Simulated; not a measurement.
# Charge state +1 of V_Ga in Ga2O3 (R-3c)

How does the lattice of Ga2O3 (R-3c) respond to V_Ga at charge +1, and which states lie at the filling edge? The model is a cell of 80 host atoms with 1 Ga taken out.

Method: plane-wave PAW DFT, PBEsol; relaxation and single points of a defect supercell at fixed charge in a uniform background.

## Step 1: The starting structure

The cell holds 79 atoms: 31 Ga and 48 O. Its edges and angles: a = 10.665 Å, b = 10.665 Å, c = 10.665 Å, α = 55.9°, β = 55.9°, γ = 55.9°. It derives from Ga2O3 (space group R-3c). Nearest the centre at fractional (0.572, 0.572, 0.572): O57 at 1.93 Å, O35 at 1.93 Å, O66 at 1.93 Å, O68 at 2.08 Å, O39 at 2.08 Å, O60 at 2.08 Å, Ga73 at 2.84 Å, Ga11 at 2.95 Å. The cell carries charge +1.

Coordinates:

```xyz
79
Lattice="5.0010 2.8873 8.9658 -5.0010 2.8873 8.9658 0.0000 -5.7747 8.9658" Properties=species:S:1:pos:R:3 pbc="T T T"
Ga    0.0000    0.0000   11.5084
Ga    0.0000    0.0000    8.6647
Ga    0.0000    0.0000    1.9403
Ga    0.0000    0.0000    4.7840
O     0.7571    1.5760    5.6036
O     0.9863   -1.4437    5.6036
O    -1.7434   -0.1323    5.6036
O    -0.7571   -1.5760    7.8451
O     1.7434    0.1323    7.8451
O    -0.9863    1.4437    7.8451
Ga    0.0000   -2.8873   15.9913
Ga    0.0000   -2.8873   13.1476
Ga    0.0000   -2.8873    6.4232
Ga    0.0000   -2.8873    9.2670
O     0.7571   -1.3114   10.0866
O     0.9863   -4.3310   10.0866
O    -1.7434   -3.0197   10.0866
O    -0.7571   -4.4633   12.3280
O     1.7434   -2.7550   12.3280
O    -0.9863   -1.4437   12.3280
Ga   -2.5005    1.4437   15.9913
Ga   -2.5005    1.4437   13.1476
Ga   -2.5005    1.4437    6.4232
Ga   -2.5005    1.4437    9.2670
O    -1.7434    3.0197   10.0866
O    -1.5142    0.0000   10.0866
O    -4.2439    1.3114   10.0866
O    -3.2576   -0.1323   12.3280
O    -0.7571    1.5760   12.3280
O    -3.4868    2.8873   12.3280
Ga   -2.5005   -1.4437   20.4742
Ga   -2.5005   -1.4437   17.6305
Ga   -2.5005   -1.4437   10.9061
Ga   -2.5005   -1.4437   13.7499
O    -1.7434    0.1323   14.5695
O    -1.5142   -2.8873   14.5695
O    -4.2439   -1.5760   14.5695
O    -3.2576   -3.0197   16.8109
O    -0.7571   -1.3114   16.8109
O    -3.4868    0.0000   16.8109
Ga    2.5005    1.4437   15.9913
Ga    2.5005    1.4437   13.1476
Ga    2.5005    1.4437    6.4232
Ga    2.5005    1.4437    9.2670
O     3.2576    3.0197   10.0866
O     3.4868    0.0000   10.0866
O     0.7571    1.3114   10.0866
O     1.7434   -0.1323   12.3280
O     4.2439    1.5760   12.3280
O     1.5142    2.8873   12.3280
Ga    2.5005   -1.4437   20.4742
Ga    2.5005   -1.4437   17.6305
Ga    2.5005   -1.4437   10.9061
Ga    2.5005   -1.4437   13.7499
O     3.2576    0.1323   14.5695
O     3.4868   -2.8873   14.5695
O     0.7571   -1.5760   14.5695
O     1.7434   -3.0197   16.8109
O     4.2439   -1.3114   16.8109
O     1.5142    0.0000   16.8109
Ga    0.0000    2.8873   20.4742
Ga    0.0000    2.8873   17.6305
Ga    0.0000    2.8873   10.9061
Ga    0.0000    2.8873   13.7499
O     0.7571    4.4633   14.5695
O     0.9863    1.4437   14.5695
O    -1.7434    2.7550   14.5695
O    -0.7571    1.3114   16.8109
O     1.7434    3.0197   16.8109
O    -0.9863    4.3310   16.8109
Ga    0.0000    0.0000   24.9572
Ga    0.0000    0.0000   22.1134
Ga    0.0000    0.0000   18.2328
O     0.7571    1.5760   19.0524
O     0.9863   -1.4437   19.0524
O    -1.7434   -0.1323   19.0524
O    -0.7571   -1.5760   21.2938
O     1.7434    0.1323   21.2938
O    -0.9863    1.4437   21.2938
```

The host's dielectric constants go in as inputs: (4.48, 4.48, 4.34) for the electrons alone, (13.08, 13.08, 18.82) with the ions, from a response run on this crystal (DFPT, PBEsol) at that run's own cell.

The cell's shortest repeat is 10.0 Å.

## Step 2: Relaxing the atoms, PBEsol

Random displacements of about 0.05 Å break the site symmetry at the start, so that the relaxation can reach a distorted minimum if there is one. Forces are taken at one point at (¼, ¼, ¼). The cell holds 1 electron fewer than the neutral one, with a uniform background that keeps it neutral on the whole.

Input file qp1.relax/input.yaml:

```yaml
crystal:
  lattice:
    - [2.50051634, 1.4436738, 4.48291352]
    - [-2.50051634, 1.4436738, 4.48291352]
    - [0.0, -2.88734754, 4.48291354]
  atoms:
    - { symbol: Ga, position: [0.85572467, 0.85572467, 0.85572467] }
    - { symbol: Ga, position: [0.64427533, 0.64427533, 0.64427533] }
    - { symbol: Ga, position: [0.14427533, 0.14427533, 0.14427533] }
    - { symbol: Ga, position: [0.35572467, 0.35572467, 0.35572467] }
    - { symbol: O, position: [0.75, 0.4472156, 0.0527844] }
    - { symbol: O, position: [0.4472156, 0.0527844, 0.75] }
    - { symbol: O, position: [0.0527844, 0.75, 0.4472156] }
    - { symbol: O, position: [0.25, 0.5527844, 0.9472156] }
    - { symbol: O, position: [0.9472156, 0.25, 0.5527844] }
    - { symbol: O, position: [0.5527844, 0.9472156, 0.25] }
  supercell: [2, 2, 2]
  defects: [{ vacancy: 72 }]
total_charge: 1
basis:
  ecutwfc: 420
  xc_grid: 2
hamiltonian:
  xc: pbesol
  pseudopotentials: { kind: paw, paw: { folder: soft_1 }, xc_functional: pbe }
kpoints:
  mp_grid: { grid: [1, 1, 1], shift: [0.25, 0.25, 0.25] }
scf:
  occupations: { method: fixed }
  max_iter: 60
output:
  forces: true
  charged_corrections:
    epsilon: [4.48, 4.48, 4.34]
    static_epsilon: [13.08, 13.08, 18.82]
relax:
  f_tol: 0.02
  max_steps: 80
  random_displacement: { amplitude: 0.05, seed: 4989 }
checkpoint:
  write: "../qp1.relax.run"
  compress: false
  write_wavefunctions: true
  write_every: 100000
```

Run with:

```console
dft run input.yaml --threads 8 --pin off --max-ram 15073MiB --backend cpu --events-out ev --progress --plain --runs-dir out
```

Numbers of over 12 decimals in the logs are rounded to 6 here.

Log:

```text
[... repeated set-up lines and file paths are left out, and long positions are rounded to six places ...]
Engine: dft, aarch64-unknown-linux-gnu
Pseudopotentials: kind: paw
Pseudopotential: Ga, paw, valence charge 13, recommended cutoff 420 eV (normal), soft_1/Ga.paw
Pseudopotential: O, paw, valence charge 6, recommended cutoff 420 eV (normal), soft_1/O.paw
Functional definition: PBEsol
  exchange = pbesol_x
  correlation = pbesol_c
Crystal: 79 atoms, lattice volume = 776.784 Å³
Basis set: ecut = 420 eV, 15215 PW (Γ), exchange–correlation on 144×144×144 points (8 copies of the dense FFT grid, shifted against one another)
Bands: 424, of which v1, the nominal top of the filled ones, is band 345 counted from 1 (344 counted from 0)
Symmetry: 1 space group operations
k-points: 1
Non-local potential: Ga, projectors of the file, l = 0: 2, l = 1: 2, l = 2: 3, l = 3: 1
Non-local potential: O, projectors of the file, l = 0: 2, l = 1: 2, l = 2: 1
PAW form: soft (Blöchl's): semilocal exchange-correlation on the pseudo side does not see the compensation charge
PAW frozen core: Ga, regenerated for the run's functional, and the local potential with it (the file was generated under x = pbe(κ = 0.804, μ = 0.219515), c = pbe(β = 0.066725))
PAW frozen core: O, regenerated for the run's functional, and the local potential with it (the file was generated under x = pbe(κ = 0.804, μ = 0.219515), c = pbe(β = 0.066725))
PAW one-centre angular grid: Ga, 590 points (default); XC on 64 Gauss nodes
PAW one-centre angular grid: O, 110 points (default); XC on 64 Gauss nodes
Initial density: superposition of atomic densities (chi_scale 0.1, normalization cell, long waves kept (reshape's long-wave potential 0.42 eV rms))
Initial wavefunctions: pseudopotential atomic-orbital guess
Functional: x = pbesol(κ = 0.804, μ = 0.123457), c = pbesol(β = 0.046)
SCF iter   1: F=—  HF=-143009.661914 eV  |F-HF|=—  |Δ(HF+E_count)|=         —  Δρ=1.33e-1  dr2=7.86e1  ethr=3.10e-3  ⟨swp⟩=4.0  Hψ=1128  notcnv=0  defer=77
preconditioner: auto → Resta (q_TF=auto, 2.675 Å⁻¹)  ε∞=4.4  [insulator: Δε(μ)=0.259 eV  Ē_g=18.871 eV  n_scr=264 (ndim 8)  ℏωp=35.0 eV  f_vac=0.003  ε∞_Penn≈4.4]
SCF iter   2: F=—  HF=-142999.241173 eV  |F-HF|=—  |Δ(HF+E_count)|=    1.04e1  Δρ=9.09e-2  dr2=6.17e1  ethr=3.10e-3  ⟨swp⟩=2.0  Hψ=808  notcnv=0  defer=76
SCF iter   3: F=—  HF=-142996.099407 eV  |F-HF|=—  |Δ(HF+E_count)|=    3.14e0  Δρ=7.72e-2  dr2=4.75e1  ethr=3.10e-3  ⟨swp⟩=3.0  Hψ=816  notcnv=0  defer=77
SCF iter   4: F=—  HF=-142988.660491 eV  |F-HF|=—  |Δ(HF+E_count)|=    7.44e0  Δρ=4.12e-2  dr2=1.85e1  ethr=3.10e-3  ⟨swp⟩=2.0  Hψ=530  notcnv=0  defer=77
SCF iter   5: F=—  HF=-142988.763333 eV  |F-HF|=—  |Δ(HF+E_count)|=   1.03e-1  Δρ=4.85e-2  dr2=2.76e1  ethr=2.69e-3  ⟨swp⟩=2.0  Hψ=465  notcnv=0  defer=77
SCF iter   6: F=—  HF=-142988.609665 eV  |F-HF|=—  |Δ(HF+E_count)|=   1.54e-1  Δρ=5.67e-2  dr2=4.24e1  ethr=2.69e-3  ⟨swp⟩=2.0  Hψ=379  notcnv=0  defer=77
SCF iter   7: F=—  HF=-142987.963741 eV  |F-HF|=—  |Δ(HF+E_count)|=   6.46e-1  Δρ=4.59e-2  dr2=2.49e1  ethr=2.69e-3  ⟨swp⟩=2.0  Hψ=462  notcnv=0  defer=76
SCF iter   8: F=—  HF=-142987.257435 eV  |F-HF|=—  |Δ(HF+E_count)|=   7.06e-1  Δρ=2.51e-2  dr2=6.48e0  ethr=2.69e-3  ⟨swp⟩=2.0  Hψ=351  notcnv=0  defer=77
SCF iter   9: F=—  HF=-142987.284898 eV  |F-HF|=—  |Δ(HF+E_count)|=   2.75e-2  Δρ=2.52e-2  dr2=6.77e0  ethr=9.39e-4  ⟨swp⟩=1.0  Hψ=349  notcnv=0  defer=75
SCF iter  10: F=—  HF=-142987.184433 eV  |F-HF|=—  |Δ(HF+E_count)|=   1.00e-1  Δρ=2.81e-2  dr2=9.51e0  ethr=9.39e-4  ⟨swp⟩=2.0  Hψ=351  notcnv=0  defer=77
SCF iter  11: F=—  HF=-142987.151316 eV  |F-HF|=—  |Δ(HF+E_count)|=   3.31e-2  Δρ=2.21e-2  dr2=4.37e0  ethr=9.39e-4  ⟨swp⟩=2.0  Hψ=462  notcnv=0  defer=75
SCF iter  12: F=—  HF=-142987.012979 eV  |F-HF|=—  |Δ(HF+E_count)|=   1.38e-1  Δρ=1.05e-2  dr2=9.93e-1  ethr=6.33e-4  ⟨swp⟩=2.0  Hψ=351  notcnv=0  defer=75
SCF iter  13: F=—  HF=-142987.006855 eV  |F-HF|=—  |Δ(HF+E_count)|=   6.12e-3  Δρ=1.23e-2  dr2=1.50e0  ethr=1.44e-4  ⟨swp⟩=2.0  Hψ=351  notcnv=0  defer=77
SCF iter  14: F=—  HF=-142986.998341 eV  |F-HF|=—  |Δ(HF+E_count)|=   8.51e-3  Δρ=8.88e-3  dr2=8.32e-1  ethr=1.44e-4  ⟨swp⟩=2.0  Hψ=351  notcnv=0  defer=75
SCF iter  15: F=—  HF=-142986.990365 eV  |F-HF|=—  |Δ(HF+E_count)|=   7.98e-3  Δρ=5.24e-3  dr2=2.31e-1  ethr=1.21e-4  ⟨swp⟩=2.0  Hψ=351  notcnv=0  defer=75
SCF iter  16: F=—  HF=-142986.987312 eV  |F-HF|=—  |Δ(HF+E_count)|=   3.05e-3  Δρ=4.36e-3  dr2=1.45e-1  ethr=3.34e-5  ⟨swp⟩=2.0  Hψ=351  notcnv=0  defer=75
SCF iter  17: F=—  HF=-142986.988178 eV  |F-HF|=—  |Δ(HF+E_count)|=   8.66e-4  Δρ=5.43e-3  dr2=2.39e-1  ethr=2.10e-5  ⟨swp⟩=2.0  Hψ=351  notcnv=0  defer=75
SCF iter  18: F=—  HF=-142986.986052 eV  |F-HF|=—  |Δ(HF+E_count)|=   2.13e-3  Δρ=3.09e-3  dr2=5.41e-2  ethr=2.10e-5  ⟨swp⟩=1.0  Hψ=349  notcnv=0  defer=75
SCF iter  19: F=—  HF=-142986.985028 eV  |F-HF|=—  |Δ(HF+E_count)|=   1.02e-3  Δρ=1.91e-3  dr2=2.29e-2  ethr=7.84e-6  ⟨swp⟩=1.0  Hψ=349  notcnv=0  defer=75
SCF iter  20: F=—  HF=-142986.984683 eV  |F-HF|=—  |Δ(HF+E_count)|=   3.45e-4  Δρ=1.99e-3  dr2=3.53e-2  ethr=3.32e-6  ⟨swp⟩=1.0  Hψ=349  notcnv=0  defer=75
SCF iter  21: F=—  HF=-142986.984482 eV  |F-HF|=—  |Δ(HF+E_count)|=   2.01e-4  Δρ=2.10e-3  dr2=2.61e-2  ethr=3.32e-6  ⟨swp⟩=1.0  Hψ=349  notcnv=0  defer=75
SCF iter  22: F=—  HF=-142986.984256 eV  |F-HF|=—  |Δ(HF+E_count)|=   2.26e-4  Δρ=5.43e-4  dr2=2.43e-3  ethr=3.32e-6  ⟨swp⟩=1.0  Hψ=349  notcnv=0  defer=75
SCF iter  23: F=—  HF=-142986.983658 eV  |F-HF|=—  |Δ(HF+E_count)|=   5.98e-4  Δρ=1.61e-3  dr2=2.13e-2  ethr=3.51e-7  ⟨swp⟩=1.0  Hψ=424  notcnv=0  defer=75
SCF iter  24: F=—  HF=-142986.983586 eV  |F-HF|=—  |Δ(HF+E_count)|=   7.26e-5  Δρ=3.31e-4  dr2=6.28e-4  ethr=3.51e-7  ⟨swp⟩=1.0  Hψ=349  notcnv=0  defer=75
SCF iter  25: F=—  HF=-142986.983629 eV  |F-HF|=—  |Δ(HF+E_count)|=   4.36e-5  Δρ=7.05e-4  dr2=4.19e-3  ethr=9.11e-8  ⟨swp⟩=1.0  Hψ=349  notcnv=0  defer=75  recentre
SCF iter  26: F=—  HF=-142986.983614 eV  |F-HF|=—  |Δ(HF+E_count)|=   1.50e-5  Δρ=3.84e-4  dr2=8.62e-4  ethr=9.11e-8  ⟨swp⟩=1.0  Hψ=349  notcnv=0  defer=75
SCF iter  27: F=—  HF=-142986.983616 eV  |F-HF|=—  |Δ(HF+E_count)|=   1.99e-6  Δρ=1.70e-4  dr2=1.81e-4  ethr=9.11e-8  ⟨swp⟩=1.0  Hψ=349  notcnv=0  defer=75
SCF iter  28: F=—  HF=-142986.983620 eV  |F-HF|=—  |Δ(HF+E_count)|=   4.03e-6  Δρ=1.43e-4  dr2=1.47e-4  ethr=2.62e-8  ⟨swp⟩=1.0  Hψ=349  notcnv=0  defer=75
SCF iter  29: F=—  HF=-142986.983618 eV  |F-HF|=—  |Δ(HF+E_count)|=   1.92e-6  Δρ=1.13e-4  dr2=7.21e-5  ethr=2.13e-8  ⟨swp⟩=1.0  Hψ=349  notcnv=0  defer=75
[...]
relax step   4: F+E_penalty+E_count = -142989.22542369 eV  Δ(F+E_penalty+E_count) = +2.749e-3 eV  max|allowed force component| = 1.988e-1 eV/Å  Δτ_max = 0.0457 Å  (23 SCF iters, dr2 threshold 1.67e-6 eV, rejected (line search))
relax step   5: F+E_penalty+E_count = -142989.25635614 eV  Δ(F+E_penalty+E_count) = -2.818e-2 eV  max|allowed force component| = 2.939e-2 eV/Å  Δτ_max = 0.0228 Å  (24 SCF iters, accepted)
SCF iter   1: F=—  HF=-142989.263145 eV  |F-HF|=—  |Δ(HF+E_count)|=         —  Δρ=4.19e-3  dr2=1.99e-1  ethr=3.63e-5  ⟨swp⟩=4.0  Hψ=603  notcnv=0  defer=77
SCF iter   2: F=—  HF=-142989.658887 eV  |F-HF|=—  |Δ(HF+E_count)|=   3.96e-1  Δρ=3.31e-2  dr2=1.29e1  ethr=2.88e-5  ⟨swp⟩=3.0  Hψ=761  notcnv=0  defer=77  recentre
SCF iter   3: F=—  HF=-142989.259732 eV  |F-HF|=—  |Δ(HF+E_count)|=   3.99e-1  Δρ=1.67e-3  dr2=2.60e-2  ethr=2.88e-5  ⟨swp⟩=2.0  Hψ=682  notcnv=0  defer=77
SCF iter   4: F=—  HF=-142989.259243 eV  |F-HF|=—  |Δ(HF+E_count)|=   4.89e-4  Δρ=1.74e-3  dr2=2.88e-2  ethr=3.76e-6  ⟨swp⟩=2.0  Hψ=351  notcnv=0  defer=77
SCF iter   5: F=—  HF=-142989.258825 eV  |F-HF|=—  |Δ(HF+E_count)|=   4.18e-4  Δρ=1.31e-3  dr2=1.60e-2  ethr=3.76e-6  ⟨swp⟩=1.0  Hψ=349  notcnv=0  defer=75
SCF iter   6: F=—  HF=-142989.258502 eV  |F-HF|=—  |Δ(HF+E_count)|=   3.23e-4  Δρ=7.32e-4  dr2=4.17e-3  ethr=2.32e-6  ⟨swp⟩=1.0  Hψ=349  notcnv=0  defer=75
SCF iter   7: F=—  HF=-142989.258400 eV  |F-HF|=—  |Δ(HF+E_count)|=   1.03e-4  Δρ=7.39e-4  dr2=5.57e-3  ethr=6.04e-7  ⟨swp⟩=1.0  Hψ=349  notcnv=0  defer=75
SCF iter   8: F=—  HF=-142989.258302 eV  |F-HF|=—  |Δ(HF+E_count)|=   9.73e-5  Δρ=3.53e-4  dr2=1.11e-3  ethr=6.04e-7  ⟨swp⟩=1.0  Hψ=349  notcnv=0  defer=75
SCF iter   9: F=—  HF=-142989.258304 eV  |F-HF|=—  |Δ(HF+E_count)|=   1.40e-6  Δρ=1.40e-4  dr2=1.77e-4  ethr=1.60e-7  ⟨swp⟩=1.0  Hψ=349  notcnv=0  defer=75
SCF iter  10: F=—  HF=-142989.258306 eV  |F-HF|=—  |Δ(HF+E_count)|=   2.59e-6  Δρ=7.08e-5  dr2=3.75e-5  ethr=2.57e-8  ⟨swp⟩=1.0  Hψ=349  notcnv=0  defer=75
SCF iter  11: F=—  HF=-142989.257511 eV  |F-HF|=—  |Δ(HF+E_count)|=   7.95e-4  Δρ=6.65e-5  dr2=3.69e-5  ethr=5.43e-9  ⟨swp⟩=2.0  Hψ=350  notcnv=0  defer=75
SCF iter  12: F=—  HF=-142989.257516 eV  |F-HF|=—  |Δ(HF+E_count)|=   4.64e-6  Δρ=1.06e-4  dr2=1.24e-4  ethr=5.35e-9  ⟨swp⟩=2.0  Hψ=350  notcnv=0  defer=75  recentre
SCF iter  13: F=—  HF=-142989.257518 eV  |F-HF|=—  |Δ(HF+E_count)|=   1.93e-6  Δρ=2.83e-5  dr2=7.32e-6  ethr=5.35e-9  ⟨swp⟩=1.0  Hψ=349  notcnv=0  defer=75
SCF iter  14: F=—  HF=-142989.257518 eV  |F-HF|=—  |Δ(HF+E_count)|=   9.22e-8  Δρ=3.68e-5  dr2=1.39e-5  ethr=1.06e-9  ⟨swp⟩=1.0  Hψ=349  notcnv=0  defer=75
SCF iter  15: F=—  HF=-142989.257518 eV  |F-HF|=—  |Δ(HF+E_count)|=   2.41e-7  Δρ=1.52e-5  dr2=1.87e-6  ethr=1.06e-9  ⟨swp⟩=1.0  Hψ=349  notcnv=0  defer=75
SCF iter  16: F=—  HF=-142989.257518 eV  |F-HF|=—  |Δ(HF+E_count)|=   5.41e-8  Δρ=2.54e-5  dr2=6.48e-6  ethr=2.71e-10  ⟨swp⟩=1.0  Hψ=349  notcnv=0  defer=75  recentre
SCF iter  17: F=—  HF=-142989.257518 eV  |F-HF|=—  |Δ(HF+E_count)|=   1.35e-7  Δρ=7.72e-6  dr2=4.79e-7  ethr=2.71e-10  ⟨swp⟩=1.0  Hψ=349  notcnv=0  defer=75
SCF iter  18: F=-142989.257518 eV  HF=-142989.257518 eV  |F-HF|=3.55e-8  |Δ(HF+E_count)|=   1.48e-8  Δρ=3.26e-6  dr2=8.67e-8  ethr=1.45e-11  ⟨swp⟩=3.0  Hψ=1192  notcnv=0
SCF 6 converged in 18 iterations: F = -142989.257518 eV  dr2 = 8.67e-8
relax step   6: F+E_penalty+E_count = -142989.25751765 eV  Δ(F+E_penalty+E_count) = -1.162e-3 eV  max|allowed force component| = 1.199e-2 eV/Å  Δτ_max = 0.0079 Å  (18 SCF iters, accepted)
NSCF: frozen V_eff on 1 k-points
the band table was solved once a step of the walk had ended and its energy, with any forces and stress, was formed, with the checks that follow a solve (1621 applications of the Hamiltonian). They found nothing against the state; [...]
SCF converged after 18 iterations
Free energy (F): -142989.257518 eV
Harris-Foulkes:  -142989.257518 eV  (|F-HF|=3.55e-8)
Internal energy: -142989.257518 eV  (E = F + TS)
E sigma→0 (E₀):  -142989.257518 eV
Fermi energy:    8.446585 eV
--- Per-component energies (eV) ---
  E_band       = -308.493151
  E_kinetic    = 11561.784885
  E_local      = -52207.723891  (includes V_loc(G=0)·N_el)
  E_nonlocal   = -123.413858
  E_hartree    = 30872.107750
  E_xc         = -5288.718757
  E_vxc        = -6036.968760  (∫ρ·V_xc dr)
  E_paw        = -68364.947988  (= ΣΔE_a)
  E_vpaw       = -15246.417648  (= ΣTr[D̂ρ^β])
  E_aug_tail   = 0.031539  (compensation charges beyond the density's cutoff)
  E_ewald      = -59466.823370
  E_core_change = 28.446172  (= ΣΔE_core)
  E_smearing   = -0.000000  (= −TS)
  E_closure    = -0.000000  (closes the sum)
  E_deformation_potential = 18.148268  (in the stress; not in F)
  Σ components = -142989.257518   (vs F -142989.257518, Δ=0.00e0)
--- Forces (eV/Å), atoms counted from 1 ---
  atom   1  Ga     0.00262230     0.00100835    -0.00621443
  atom   2  Ga     0.00334760     0.00077085     0.00629234
  [... 8 atoms left out ...]
  atom  11  Ga    -0.00373269     0.00263033     0.00342163
  [... 9 atoms left out ...]
  atom  21  Ga     0.00166617     0.00211908     0.00354371
  [... 13 atoms left out ...]
  atom  35  O     -0.00347511    -0.00341632    -0.00302369
  [... 3 atoms left out ...]
  atom  39  O     -0.00009675    -0.00074886     0.00508353
  [... 1 atom left out ...]
  atom  41  Ga     0.00182454    -0.00115465     0.00042083
  [... 15 atoms left out ...]
  atom  57  O      0.00678197     0.00414654     0.00226345
  [... 2 atoms left out ...]
  atom  60  O      0.00426625    -0.00317537    -0.00097561
  [... 5 atoms left out ...]
  atom  66  O     -0.00093629     0.00036567    -0.00241896
  [... 1 atom left out ...]
  atom  68  O      0.00455694    -0.00076318     0.00219905
  [... 4 atoms left out ...]
  atom  73  Ga     0.00074613     0.00130588    -0.00891538
  [... 6 atoms left out ...]
  max |Σ_I F_I| component: 4.85e-5 eV/Å
--- Charged-cell corrections in eV (Makov–Payne, q = +1.000 e, ε = [13.080, 13.080, 18.820]) ---
  F (periodic)     = -142989.257518  (uncorrected; the corrections below are reported, never added to it)
  E_corr1          = +0.153049  (monopole, q²α_M/2ε̄L, of the cell on which ε is isotropic)
  F Makov-Payne    = -142989.104468  (F + E_corr1; no measured alignment; for a localised charge, not one spread in a band: unchecked)
  no potential alignment in this run, which stands beside a crystal: run the host's input off dft write-host-input, and read the two finished runs by dft place-levels (neither reads a slab, a wire or a sheet, whose cell leaves a vacuum)
--- Band table (eV) ---
  k-point 0: bands = ["-10.2961", "-9.8258", "-9.5288", "-9.4838", [... 416 left out ...] "20.3123", "20.3558", "20.3562", "20.4414"]
--- Relaxed structure (6 steps of the walk, 5 accepted, 0 SCFs on fresh bases) ---
  F+E_penalty+E_count = -142989.25751765 eV   max|allowed force component| = 1.199e-2 eV/Å
  atoms:
    - { symbol: Ga, position: [0.427710, 0.427259, 0.427004] }
    - { symbol: Ga, position: [0.321056, 0.320724, 0.320396] }
    [... 8 atoms left out ...]
    - { symbol: Ga, position: [0.431391, 0.436419, 0.916021] }
    [... 9 atoms left out ...]
    - { symbol: Ga, position: [0.436870, 0.916380, 0.430620] }
    [... 13 atoms left out ...]
    - { symbol: O, position: [0.358707, 0.742153, 0.519792] }
    [... 3 atoms left out ...]
    - { symbol: O, position: [0.470803, 0.631728, 0.788704] }
    [... 1 atom left out ...]
    - { symbol: Ga, position: [0.916734, 0.430913, 0.436233] }
    [... 15 atoms left out ...]
    - { symbol: O, position: [0.520478, 0.358123, 0.741885] }
    [... 2 atoms left out ...]
    - { symbol: O, position: [0.789494, 0.470433, 0.631454] }
    [... 5 atoms left out ...]
    - { symbol: O, position: [0.742683, 0.520066, 0.357838] }
    [... 1 atom left out ...]
    - { symbol: O, position: [0.632176, 0.789283, 0.470023] }
    [... 4 atoms left out ...]
    - { symbol: Ga, position: [0.674370, 0.673940, 0.673675] }
    [... 6 atoms left out ...]
```

Wall time 2.1 min (8 threads of Arm Neoverse V1, shared host); peak memory 2.3 GiB.

Step by step:

```tsv
step	energy less that of the first step (eV)	largest force component (eV/Å)
1	0.0000	1.5731
2	-1.4390	1.2037
3	-2.2446	0.1633
4	-2.2418	0.1988
5	-2.2727	0.0294
6	-2.2739	0.0120
```

Relaxation step 4 was tried and not accepted.

The atoms that moved most (Å, from the sites as typed, ahead of the random displacement, the mean shift of all atoms taken out):

```tsv
atom	dx	dy	dz	length
O66	0.125	0.133	-0.040	0.187
O57	0.052	-0.174	-0.041	0.187
O35	-0.177	0.042	-0.040	0.186
O68	-0.031	0.076	0.147	0.168
O60	0.079	-0.011	0.146	0.166
O39	-0.050	-0.063	0.145	0.165
Ga73	0.000	0.000	-0.105	0.105
Ga41	-0.073	-0.075	0.002	0.105
```

The largest force component ends at 0.0120 eV/Å, within the tolerance of 0.02 eV/Å. The energy fell by 2.27 eV, counted from the randomly displaced start.

Neighbours of the ideal centre at the end:

```tsv
atom	distance (Å)
O35	2.108
O57	2.110
O66	2.115
O39	2.233
O60	2.238
O68	2.239
Ga73	2.740
Ga11	2.849
Ga21	2.852
Ga41	2.855
```

(Part 1 of 2 ends here.)

[Logs are printed without paths, hosts, clocks, repeated set-up lines and the standing remarks that a program may print on its own settings, such as how far it seeks lower states.]

[Hosts, paths, dates, database ids (printed as entryN), source tags and the programs' standing remarks are cut or masked in the printed files.]

[A defect's name tells the site on which it was built; relaxed atoms can leave that site.]

[For some hosts the program warned that the k-mesh of the response run may be too coarse for force constants and the static dielectric constant; such warnings are not shown here.]
